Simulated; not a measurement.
# ZnHOF (Pnma): how G0W0 depends on its starting point

Aim: G0W0 for ZnHOF (Pnma) on several starting functionals, at one mesh, band count and screening cutoff.

Method: G0W0 on several functionals, plane waves, PAW.

### 1. Set-up

The structure is orthorhombic, space group Pnma (No. 62). Conventional cell: a = 10.228 Å, b = 3.112 Å, c = 4.716 Å, α = 90.00°, β = 90.00°, γ = 90.00°. Nearest to Zn lie 3 O at 2.03 to 2.09 Å and 3 F at 2.10 to 2.14 Å. H has 1 O at 0.98 Å nearest. O has 1 H at 0.98 Å and 3 Zn at 2.03 to 2.09 Å nearest. Nearest to F lie 1 H at 1.77 Å and 3 Zn at 2.10 to 2.14 Å. Farther neighbours and most contacts between anions are not listed.

Geometry: measured cell, ions relaxed with PBE. The runs that relaxed it are not among those shown.

### 2. G0W0 on LDA

Now the one-shot GW correction: screening in the RPA, then the self-energy of the levels asked for. This step takes PAW set soft_1 files.

This step: G0W0 on LDA, plane waves, PAW; PAW set soft_1.

input.yaml reads:

```yaml
crystal:
  lattice:
    - [10.228, 0.0, 0.0]
    - [0.0, 3.1125, 0.0]
    - [0.0, 0.0, 4.7165]
  atoms:
    - { symbol: Zn, position: [0.1282184739, 0.75, 0.524912331] }
    - { symbol: Zn, position: [0.3717815261, 0.25, 0.024912331] }
    - { symbol: Zn, position: [0.6282184739, 0.75, 0.975087669] }
    - { symbol: Zn, position: [0.8717815261, 0.25, 0.475087669] }
    - { symbol: H, position: [0.9141167078, 0.75, 0.9037693427] }
    - { symbol: H, position: [0.5858832922, 0.25, 0.4037693427] }
    - { symbol: H, position: [0.4141167078, 0.75, 0.5962306573] }
    - { symbol: H, position: [0.0858832922, 0.25, 0.0962306573] }
    - { symbol: O, position: [0.4418459365, 0.75, 0.795157278] }
    - { symbol: O, position: [0.0581540635, 0.25, 0.295157278] }
    - { symbol: O, position: [0.9418459365, 0.75, 0.704842722] }
    - { symbol: O, position: [0.5581540635, 0.25, 0.204842722] }
    - { symbol: F, position: [0.1935687898, 0.25, 0.8019459431] }
    - { symbol: F, position: [0.3064312102, 0.75, 0.3019459431] }
    - { symbol: F, position: [0.6935687898, 0.25, 0.6980540569] }
    - { symbol: F, position: [0.8064312102, 0.75, 0.1980540569] }
kpoints:
  mp_grid: { grid: [2, 4, 4] }
hamiltonian:
  xc: lda
  pseudopotentials: { kind: paw, paw: { folder: soft_1 }, xc_functional: pbe }
scf:
  occupations: { method: fixed }
gw:
  n_empty_bands: 320
  ecut_chi: 96
  qp_bands: [v4, c4]
  qp_kpoints: band_edges
  screening: { model: contour_deformation }
```

The run is started by

```sh
$ dft run input.yaml --threads 2 --pin off --max-ram 92160MiB --backend cuda --events-out ev --progress --plain --runs-dir out --devices 1 --max-vram 13GiB
```

Numbers of over 12 decimals in the logs are rounded to 6 here.

The program printed:

```text
GPUs: using 1 of 1 available (devices: 1).
Engine: dft, x86_64-unknown-linux-gnu
Pseudopotentials: kind: paw
Pseudopotential: Zn, paw, valence charge 12, recommended cutoff 420 eV (normal), soft_1/Zn.paw
Pseudopotential: H, paw, valence charge 1, recommended cutoff 420 eV (normal), soft_1/H.paw
Pseudopotential: O, paw, valence charge 6, recommended cutoff 420 eV (normal), soft_1/O.paw
Pseudopotential: F, paw, valence charge 7, recommended cutoff 420 eV (normal), soft_1/F.paw
Functional definition: SPW92
  exchange = slater_x
  correlation = pw_c
device memory: the entry about to start is reckoned to put 2.2 GiB on a device that reports 67.0 GiB free (of which the cap on the GPU budget leaves the run 13.0 GiB)
GPU FFT provider: cuFFT
GPU libraries: cuBLAS 13.8.2, cuFFT 12.4.0, cuSOLVER 12.3.4
Crystal: 16 atoms, lattice volume = 150.148 Å³
Basis set: ecut = 420 eV, 2935 PW (Γ)
Bands: 68, of which v1, the nominal top of the filled ones, is band 52 counted from 1 (51 counted from 0)
Symmetry: 8 space group operations
Space group: Pnma (ITA 62), of the structure as read, at distance tolerance 5.3e-5 Å
k-points: 18 of 32
Non-local potential: Zn, projectors of the file, l = 0: 2, l = 1: 2, l = 2: 3, l = 3: 1
Non-local potential: H, projectors of the file, l = 0: 2, l = 1: 1
Non-local potential: O, projectors of the file, l = 0: 2, l = 1: 2, l = 2: 1
Non-local potential: F, projectors of the file, l = 0: 2, l = 1: 2, l = 2: 1
PAW form: soft (Blöchl's): semilocal exchange-correlation on the pseudo side does not see the compensation charge
PAW frozen core: Zn, regenerated for the run's functional, and the local potential with it (the file was generated under x = pbe(κ = 0.804, μ = 0.219515), c = pbe(β = 0.066725))
PAW frozen core: O, regenerated for the run's functional, and the local potential with it (the file was generated under x = pbe(κ = 0.804, μ = 0.219515), c = pbe(β = 0.066725))
PAW frozen core: F, regenerated for the run's functional, and the local potential with it (the file was generated under x = pbe(κ = 0.804, μ = 0.219515), c = pbe(β = 0.066725))
PAW one-centre angular grid: Zn, 590 points (default); XC on 64 Gauss nodes
PAW one-centre angular grid: H, 110 points (default); XC on 64 Gauss nodes
PAW one-centre angular grid: O, 110 points (default); XC on 64 Gauss nodes
PAW one-centre angular grid: F, 110 points (default); XC on 64 Gauss nodes
Initial density: superposition of atomic densities (chi_scale 0.1, normalization cell, long waves kept (reshape's long-wave potential 0.28 eV rms))
Initial wavefunctions: pseudopotential atomic-orbital guess
GPU buffer pool allocated for 55296 grid points (all kernels)
GPU transforms: local potential and band sums: pruned to the plane-wave sphere, on 72×24×32
Functional: x = slater, c = lda
SCF iter   1: F=—  HF=-18470.168408 eV  |F-HF|=—  |Δ(HF+E_count)|=         —  Δρ=2.44e-1  dr2=7.59e1  ethr=3.10e-3  ⟨swp⟩=4.4  Hψ=4747  notcnv=0  defer=244
preconditioner: auto → Resta (q_TF=auto, 2.566 Å⁻¹)  ε∞=4.1  [insulator: Δε(μ)=0.977 eV  Ē_g=17.505 eV  n_scr=44 (ndim 8)  ℏωp=30.9 eV  f_vac=0.015  ε∞_Penn≈4.1]
SCF iter   2: F=—  HF=-18451.826909 eV  |F-HF|=—  |Δ(HF+E_count)|=    1.83e1  Δρ=9.44e-2  dr2=7.53e0  ethr=3.10e-3  ⟨swp⟩=3.9  Hψ=3184  notcnv=0  defer=234
SCF iter   3: F=—  HF=-18449.320230 eV  |F-HF|=—  |Δ(HF+E_count)|=    2.51e0  Δρ=3.19e-2  dr2=2.00e0  ethr=3.10e-3  ⟨swp⟩=2.0  Hψ=2447  notcnv=0  defer=199
SCF iter   4: F=—  HF=-18448.627377 eV  |F-HF|=—  |Δ(HF+E_count)|=   6.93e-1  Δρ=9.10e-3  dr2=1.62e-1  ethr=1.92e-3  ⟨swp⟩=2.3  Hψ=2212  notcnv=0  defer=234
SCF iter   5: F=—  HF=-18448.645220 eV  |F-HF|=—  |Δ(HF+E_count)|=   1.78e-2  Δρ=8.08e-3  dr2=6.02e-2  ethr=1.56e-4  ⟨swp⟩=2.9  Hψ=2110  notcnv=0  defer=246
SCF iter   6: F=—  HF=-18448.630661 eV  |F-HF|=—  |Δ(HF+E_count)|=   1.46e-2  Δρ=1.90e-3  dr2=4.57e-3  ethr=5.79e-5  ⟨swp⟩=2.0  Hψ=2067  notcnv=0  defer=246
SCF iter   7: F=—  HF=-18448.629308 eV  |F-HF|=—  |Δ(HF+E_count)|=   1.35e-3  Δρ=7.47e-4  dr2=5.55e-4  ethr=4.40e-6  ⟨swp⟩=2.1  Hψ=1908  notcnv=0  defer=246
SCF iter   8: F=—  HF=-18448.629716 eV  |F-HF|=—  |Δ(HF+E_count)|=   4.07e-4  Δρ=7.06e-4  dr2=4.00e-4  ethr=5.34e-7  ⟨swp⟩=2.3  Hψ=2040  notcnv=0  defer=246
SCF iter   9: F=—  HF=-18448.629579 eV  |F-HF|=—  |Δ(HF+E_count)|=   1.37e-4  Δρ=1.70e-4  dr2=2.73e-5  ethr=3.85e-7  ⟨swp⟩=2.1  Hψ=1761  notcnv=0  defer=189
SCF iter  10: F=—  HF=-18448.629575 eV  |F-HF|=—  |Δ(HF+E_count)|=   3.64e-6  Δρ=1.46e-5  dr2=2.90e-7  ethr=2.62e-8  ⟨swp⟩=2.0  Hψ=1755  notcnv=0  defer=175
SCF iter  11: F=-18448.629575 eV  HF=-18448.629575 eV  |F-HF|=3.95e-9  |Δ(HF+E_count)|=   1.41e-7  Δρ=4.33e-6  dr2=2.46e-8  ethr=9.62e-11  ⟨swp⟩=11.8  Hψ=5881  notcnv=0
SCF 1 converged in 11 iterations: F = -18448.629575 eV  dr2 = 2.46e-8
  greatest PAW one-centre occupation: 0.995 electrons in one spin orbital (limit 2), on the Zn atom at site 3 (counted from 0), in its partial waves of l = 2
device memory: the entry about to start is reckoned to put 2.7 GiB (of the 2.7 GiB reckoned in all, the device holds 0.1 GiB already) on a device that reports 66.9 GiB free (of which the cap on the GPU budget leaves the run 12.9 GiB)
NSCF: frozen V_eff on 18 k-points
the band table was solved once the SCF had ended and its energy, with any forces and stress, was formed, with the checks that follow a solve (4445 applications of the Hamiltonian). They found nothing against the state; the energy, forces and stress were not computed again (output.eigenvalues in the input reference)
device memory: the entry about to start is reckoned to put 3.3 GiB on a device that reports 67.0 GiB free (of which the cap on the GPU budget leaves the run 13.0 GiB)
NSCF: frozen V_eff on 18 k-points
G₀W₀ screening: q 1/18
[... further progress lines ...]
SCF converged after 11 iterations
Free energy (F): -18448.629575 eV
Harris-Foulkes:  -18448.629575 eV  (|F-HF|=3.95e-9)
Internal energy: -18448.629575 eV  (E = F + TS)
E sigma→0 (E₀):  -18448.629575 eV
Fermi energy:    4.277225 eV
--- Per-component energies (eV) ---
  E_band       = -201.863878
  E_kinetic    = 2093.790049
  E_local      = -12072.414153  (includes V_loc(G=0)·N_el)
  E_nonlocal   = 3897.448474
  E_hartree    = 4532.072578
  E_xc         = -920.949187
  E_vxc        = -994.611236  (∫ρ·V_xc dr)
  E_paw        = -8694.095747  (= ΣΔE_a)
  E_vpaw       = -2190.225331  (= ΣTr[D̂ρ^β])
  E_aug_tail   = 0.001295  (compensation charges beyond the density's cutoff)
  E_ewald      = -7291.552151
  E_core_change = 7.069267  (= ΣΔE_core)
  E_smearing   = -0.000000  (= −TS)
  E_closure    = -0.000000  (closes the sum)
  Σ components = -18448.629575   (vs F -18448.629575, Δ=0.00e0)
--- Band table (eV; the first three rows and the last of 18) ---
  k-point 0: bands = [... 48 lower, 3.7557, 3.9328, 4.2043, 4.2772, 6.7837, 9.1110, 9.5476, 11.4752, ... 12 higher]
  k-point 1: bands = [... 48 lower, 3.7477, 3.8975, 4.1333, 4.1940, 7.6199, 9.4232, 9.8964, 10.9157, ... 12 higher]
  k-point 2: bands = [... 48 lower, 3.8200, 3.8200, 4.0787, 4.0787, 9.2208, 9.2208, 10.3265, 10.3265, ... 12 higher]
  k-point 17: bands = [... 48 lower, 3.5436, 3.5436, 3.5436, 3.5436, 11.3105, 11.3105, 11.3105, 11.3105, ... 12 higher]
--- G₀W₀: contour deformation, 6 samples at zero and on the imaginary axis and 2 off it, 32 q-points, 320 empty bands' worth ---
  eigenvalues of the whole cell's RPA ε∞ on this k-mesh (on a slab, of 1 + 4πα/V) = 2.8137, 3.0196, 3.0881; static W/v taken at q = 0 is 0.333372
  gw.qp_kpoints: band_edges: 10 of 18 stored k-points solved, in 1 pass; an edge of the gap read off the rows below is read off those points alone
    valence top: of the k-points left out ik 7 came nearest to being solved in a further pass, in band 52 (counted from 1, as in the quasiparticle table): it holds the edge there only if its correction is more favourable than any solved in that band by at least 0.552 eV; those differ by 0.233 eV
    conduction bottom: of the k-points left out ik 3 came nearest to being solved in a further pass, in band 53 (counted from 1, as in the quasiparticle table): it holds the edge there only if its correction is more favourable than any solved in that band by at least 1.824 eV; those differ by 0.714 eV
    ik  band        ε_KS         Σx   Σc(E_QP)       V_xc       Z   E_QP_lin       E_QP  E_QP is
     0    49      3.7557   -35.9603     5.7500   -28.6849  0.7783     2.1971     2.2303  root
     0    50      3.9328   -35.2206     5.6565   -28.0909  0.7783     2.4285     2.4596  root
     0    51      4.2043   -33.1273     5.3038   -26.5228  0.7790     2.8806     2.9037  root
     0    52      4.2772   -33.1457     5.2935   -26.5722  0.7791     2.9753     2.9973  root
     0    53      6.7837    -9.7153    -3.6012   -14.7082  0.8458     8.1909     8.1754  root
     0    54      9.1110   -11.9193    -3.5621   -17.1921  0.8227    10.8544    10.8218  root
     0    55      9.5476   -11.8379    -3.6485   -17.1482  0.8254    11.2404    11.2094  root
     0    56     11.4752   -10.2963    -4.2992   -16.5340  0.8200    13.4691    13.4137  root
     1    49      3.7477   -34.7466     5.6240   -27.6253  0.7777     2.2176     2.2505  root
     1    50      3.8975   -34.9898     5.6277   -27.8941  0.7782     2.3986     2.4296  root
     1    51      4.1333   -32.9633     5.2990   -26.3509  0.7787     2.7962     2.8200  root
     1    52      4.1940   -33.0767     5.3035   -26.4714  0.7789     2.8691     2.8922  root
     1    53      7.6199   -10.7144    -3.5268   -15.7297  0.8389     9.1277     9.1084  root
     1    54      9.4232   -11.8133    -3.6736   -17.2364  0.8228    11.2078    11.1727  root
     1    55      9.8964   -11.7667    -3.8538   -17.3856  0.8236    11.6986    11.6616  root
     1    56     10.9157    -8.9566    -4.0633   -14.6991  0.8307    12.6299    12.5949  root
     2    49      3.8200   -34.7346     5.5991   -27.6601  0.7780     2.3128     2.3447  root
     2    50      3.8200   -34.7346     5.5991   -27.6601  0.7780     2.3128     2.3447  root
     2    51      4.0787   -32.8740     5.3040   -26.2439  0.7785     2.7281     2.7526  root
     2    52      4.0787   -32.8740     5.3040   -26.2439  0.7785     2.7281     2.7526  root
     2    53      9.2208   -11.0633    -3.8022   -16.5708  0.8303    10.9574    10.9261  root
     2    54      9.2208   -11.0633    -3.8022   -16.5708  0.8303    10.9574    10.9261  root
     2    55     10.3265   -11.6771    -4.0070   -17.5892  0.8200    12.2798    12.2316  root
     2    56     10.3265   -11.6771    -4.0070   -17.5892  0.8200    12.2798    12.2316  root
[...]
17    49      3.5436   -35.0108     5.6919   -27.8062  0.7770     1.9971     2.0309  root
    17    50      3.5436   -35.0108     5.6919   -27.8062  0.7770     1.9971     2.0309  root
    17    51      3.5436   -35.0108     5.6919   -27.8062  0.7770     1.9971     2.0309  root
    17    52      3.5436   -35.0108     5.6919   -27.8062  0.7770     1.9971     2.0309  root
    17    53     11.3105   -11.4658    -4.3508   -17.9222  0.8179    13.4819    13.4160  root
    17    54     11.3105   -11.4658    -4.3508   -17.9222  0.8179    13.4819    13.4160  root
    17    55     11.3105   -11.4658    -4.3508   -17.9222  0.8179    13.4819    13.4160  root
    17    56     11.3105   -11.4658    -4.3508   -17.9222  0.8179    13.4819    13.4160  root
```

The job ended after 13 s (1 × NVIDIA H100 80GB HBM3 (shared by 6 runs) with 2 threads of AMD EPYC 7R13 (Zen 3), shared host; peak memory 1.8 GiB; 21 s of CPU time).

Reading the cycles: dr2 is the Hartree energy of the density residual (eV), the measure of convergence; HF is the Harris–Foulkes estimate of the energy, which meets the free energy F at convergence.

This step gave:

```
bands summed                                 : 372
RPA ε∞ on this mesh (eigenvalues)            : 2.814, 3.020, 3.088
plane waves in the screening matrix          : 335
q-points in the mesh                         : 32
G0W0 gap on the mesh                         : 5.178 eV
k of the valence top                         : 0, 0, 0
k of the conduction bottom                   : 0, 0, 0
starting gap on the mesh                     : 2.506 eV
Z at the valence top                         : 0.7791
Z at the conduction bottom                   : 0.8458
least direct G0W0 gap on the computed points : 5.178 eV
```

The gap on the mesh goes from 2.51 eV to 5.18 eV, a correction of +2.67 eV. Between the two edge states, bare exchange in place of the xc potential would open the gap by 11.57 eV, and correlation takes back 8.89 eV.

(Continued in part 2 of 2.)

[Paths, hosts, dates, memory and timing lines, banners, echoed tables and standing remarks are left out of the program output.]

[Logs are printed without paths, hosts, clocks, repeated set-up lines and the standing remarks that a program may print on its own settings, such as how far it seeks lower states.]

[Runs of the session that timed out or met a known fault of the program may be left out.]

[Cells called generated may have been cut or substituted from an entry of the Crystallography Open Database or the Materials Project.]

[Hosts, paths, dates, database ids (printed as entryN), source tags and the programs' standing remarks are cut or masked in the printed files.]
